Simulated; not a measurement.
# Palladium normal to (211): resistivity times mean free path, and the ballistic length of a short line

## What is wanted

A short palladium line adds two resistances: one set by the number of electron channels through its cross-section, the other by scattering along its length. For dimensioning contacts and interconnects we need the length at which the second overtakes the first, at 300 K and with current normal to (211). We also need $\rho\lambda$, the product of resistivity and mean free path, which turns a resistivity into a mean free path. The test case is a line 5 nm long with a square section of side 10 nm.

## Model

A state moving forward with velocity $v_z$ carries the current $ev_z$ per length. The one-dimensional density of forward-moving states is $1/(hv_z)$ per spin, so the velocity cancels and every open channel conducts $e^2/h$ per spin. Palladium's slow d-like states therefore count as fully as its fast s-like ones.

A cross-section $A$ holds one transverse wavevector per $(2\pi)^2/A$. The number of channels per spin is

$$M=\frac{A\,S_\perp}{(2\pi)^2},\qquad \frac{G}{A}=\frac{G_0M}{A},\qquad G_0=\frac{2e^2}{h},$$

where $S_\perp$ is the projected area of the forward-moving half of the Fermi surface, each sheet counted separately.

With $g$ the density of states per volume, both spins included, and angle brackets for averages over states at the Fermi level, the same conductance reads

$$\frac{G}{A}=\frac{e^2g}{2}\langle|v_z|\rangle .$$

For diffusive transport we assume one mean free path $\lambda$ for all states. The relaxation time is then $\lambda/|v|$, and

$$\frac{1}{\rho\lambda}=e^2g\left\langle\frac{v_z^2}{|v|}\right\rangle .$$

The density of states weights each element of Fermi surface by $1/|v|$, so the speed drops out of both averages. What remains are means over the surface area, marked by bars, of the angle $\theta$ between the surface normal and the current:

$$\frac{1}{\rho\lambda}=2\,\frac{G}{A}\,\frac{\overline{\cos^2\theta}}{\overline{|\cos\theta|}} .$$

On a sphere the two means are $1/3$ and $1/2$, which gives

$$\rho\lambda=\frac{3}{4\,G/A}.$$

Palladium's Fermi surface has several sheets and is no sphere, but the relation asks for less. Cubic symmetry fixes $\overline{\cos^2\theta}=1/3$ for any shape, so the only approximation here is $\overline{|\cos\theta|}=1/2$ along this one direction.

For a finite line we add reflections without interference. The ratio of reflected to transmitted flux then grows in proportion to length, $(1-T)/T=L/\lambda_b$. Requiring Ohm's law for long lines gives

$$RA=\frac{A}{G}+\rho L,\qquad T=\frac{\lambda_b}{\lambda_b+L},\qquad \lambda_b=\frac{A/G}{\rho}=\frac{4\lambda}{3}.$$

The backscattering length $\lambda_b$ is the length at which the two parts of the resistance are equal.

## Inputs

| quantity | symbol | value | unit | origin |
| --- | --- | --- | --- | --- |
| open channels per spin in the cell's cross-section, zone and thermal mean at 300 K | $M$ | 4.205 | – | computed [1] |
| cross-section of the cell | $A$ | 18.53 | Å² | computed [1] |
| largest error estimate of the full conductance (mostly its k mesh) | $\delta_G$ | 2.6 | % | computed [1] |
| volume per atom in the ballistic calculation | $V_1$ | 14.71 | Å³ | from the cell |
| volume per atom in the calculation of the Fermi-surface integral | $V_2$ | 15.35 | Å³ | computed [2] |
| phonon-limited resistivity at 300 K | $\rho$ | 9.873 | µΩ cm | computed [2] |
| length of the line | $L$ | 5 | nm | chosen condition |
| side of its square section | $w$ | 10 | nm | chosen condition |

[1] Computed: unnamed code, plane-wave DFT, PBE, PAW files; ballistic transport by layer matching (Landauer), zero bias.

[2] Computed: unnamed code, DFT PBE, scalar-relativistic, plane waves, PAW.

Constants: $G_0$ = 7.7481×10⁻⁵ S.

The channel number comes from matching wave functions layer by layer, counting the propagating states, and averaging over transverse wavevectors and over the thermal energy window. Starting structures of one or more of the runs came from the Crystallography Open Database.

## Working

The conductance per area is

$$\frac{G}{A}=\frac{G_0M}{A}=\frac{7.7481\times10^{-5}\ \text{S}\times4.205}{18.53\times10^{-20}\ \text{m}^2}=1.758\times10^{15}\ \text{S/m}^2 .$$

The product of resistivity and mean free path follows:

$$\rho\lambda=\frac{3}{4\times1.758\times10^{15}\ \text{S/m}^2}=4.266\times10^{-16}\ \Omega\,\text{m}^2 .$$

With $1\ \mu\Omega\,\text{cm}=10^{-8}\ \Omega\,\text{m}$, the computed resistivity gives

$$\lambda=\frac{4.266\times10^{-16}\ \Omega\,\text{m}^2}{9.873\times10^{-8}\ \Omega\,\text{m}}=4.32\ \text{nm},$$

$$\lambda_b=\frac{1}{1.758\times10^{15}\ \text{S/m}^2\times9.873\times10^{-8}\ \Omega\,\text{m}}=5.76\ \text{nm}.$$

For the test line, $w^2=(10\times10^{-9}\ \text{m})^2=1.000\times10^{-16}\ \text{m}^2$. The ballistic part and the diffusive part, the latter with specular walls, are

$$R_b=\frac{1}{1.758\times10^{15}\ \text{S/m}^2\times1.000\times10^{-16}\ \text{m}^2}=5.69\ \Omega,$$

$$R_d=\frac{\rho L}{w^2}=\frac{9.873\times10^{-8}\ \Omega\,\text{m}\times5\times10^{-9}\ \text{m}}{1.000\times10^{-16}\ \text{m}^2}=4.94\ \Omega .$$

Their sum is $10.63\ \Omega$. The transmitted share is

$$T=\frac{5.76}{5.76+5}=0.535 .$$

## Check against the Fermi-surface integral

| quantity | by hand | reference | unit | hand value less reference |
| --- | --- | --- | --- | --- |
| product of resistivity and mean free path | 4.266 | 4.30 (a) | 10⁻¹⁶ Ω m² | −0.034 (−0.8 %) |

(a) Full calculation, as in [2].

The reference is another calculation, which integrates $v_z^2/|v|$ over the Fermi surface directly. The estimate lies 0.8 % below it, within the 2.6 % error estimate of the conductance, so the two agree.

The closeness is partly luck, because the two calculations use different volumes per atom. If the Fermi surface keeps its shape relative to the Brillouin zone, $M$ stays fixed while $A$ grows as the volume to the power two thirds, and $\rho\lambda$ grows with it. The reference volume is about 4 % larger. Moving the estimate to that volume would raise it by about 3 % and put it roughly 2 % above the reference, still within the error.

The agreement supports the value $1/2$ for $\overline{|\cos\theta|}$ along this direction. It does not test the resistivity or the assumption of a single mean free path, since neither side of the comparison contains any scattering.

## Answer and its doubt

Use $\rho\lambda\approx4.3\times10^{-16}\ \Omega\,\text{m}^2$, good to a few per cent within this level of theory. The ballistic part dominates below about 6 nm. The change is gradual: with specular walls the 5 nm line is only just on the ballistic side, and for nine tenths of the flux to pass, $L$ must be $\lambda_b/9$, well under a nanometre.

One doubt in this length is the resistivity, to which $\lambda_b$ is inversely proportional: an error of 20 % there would move $\lambda_b$ by about 1 nm. Impurities and electron–electron scattering add resistivity and shorten it.

The other doubt is the single mean free path. The full calculation shows that palladium's states do not share one: at 300 K the values run from about 1 nm to more than 10 nm. If electrons mostly scatter among states of similar mean free path, a spread of backscattering lengths about the same mean lowers $T$, because $\lambda_b/(\lambda_b+L)$ bends downward as a function of $\lambda_b$. The true crossover would then be shorter.

The sum above is not the full resistance between wide reservoirs. Spreading adds about $\rho/4a$ on each side for a contact of radius $a$. With palladium reservoirs and $a$ between 5 and 6 nm, this is roughly 4 to 5 Ω per side, comparable to each part already counted. Fully diffuse walls raise the resistivity of a long wire this narrow by roughly 60 % in the full calculation, and grain boundaries would add to that.

## What would improve the number

The most useful calculation would carry the mean free paths of the individual states, and the scattering between those states, through a line of finite length in place of the single $\lambda$. The most useful measurement is resistance against length at fixed cross-section and fixed contacts. The slope gives the resistivity of the actual line, walls and grains included; the intercept gives the ballistic part plus spreading.

## A neighbouring quantity

The same law gives the ballistic conductance per area through another face, such as (100). Because $\rho\lambda$ is the same in every direction of a cubic crystal, any difference between faces comes from $\overline{|\cos\theta|}$ alone. Computing it would test whether the good result for (211) reflects evenly spread surface normals or a favourable direction.

Wall times in the study that this comes from, which may hold more runs than are used here (PBE, Pd, cutoff 420 eV), on shared hosts:

| run | atoms | k-mesh | q-mesh | dense mesh | hardware | wall time |
| --- | --- | --- | --- | --- | --- | --- |
| SCF and transmission | 6 | 6×14×8 | – | – | 4 threads of Arm Neoverse V2 | 9.3 min |
| cell relaxation | 1 | 14×14×14 | – | – | 1 × NVIDIA GB200 with 16 threads of Arm Neoverse V2 | 2.8 s |
| DFPT phonons and electron-phonon coupling | 1 | 24×24×24 | 8×8×8 | 44×44×44 | 1 × NVIDIA GB200 with 16 threads of Arm Neoverse V2 | 7.3 min |
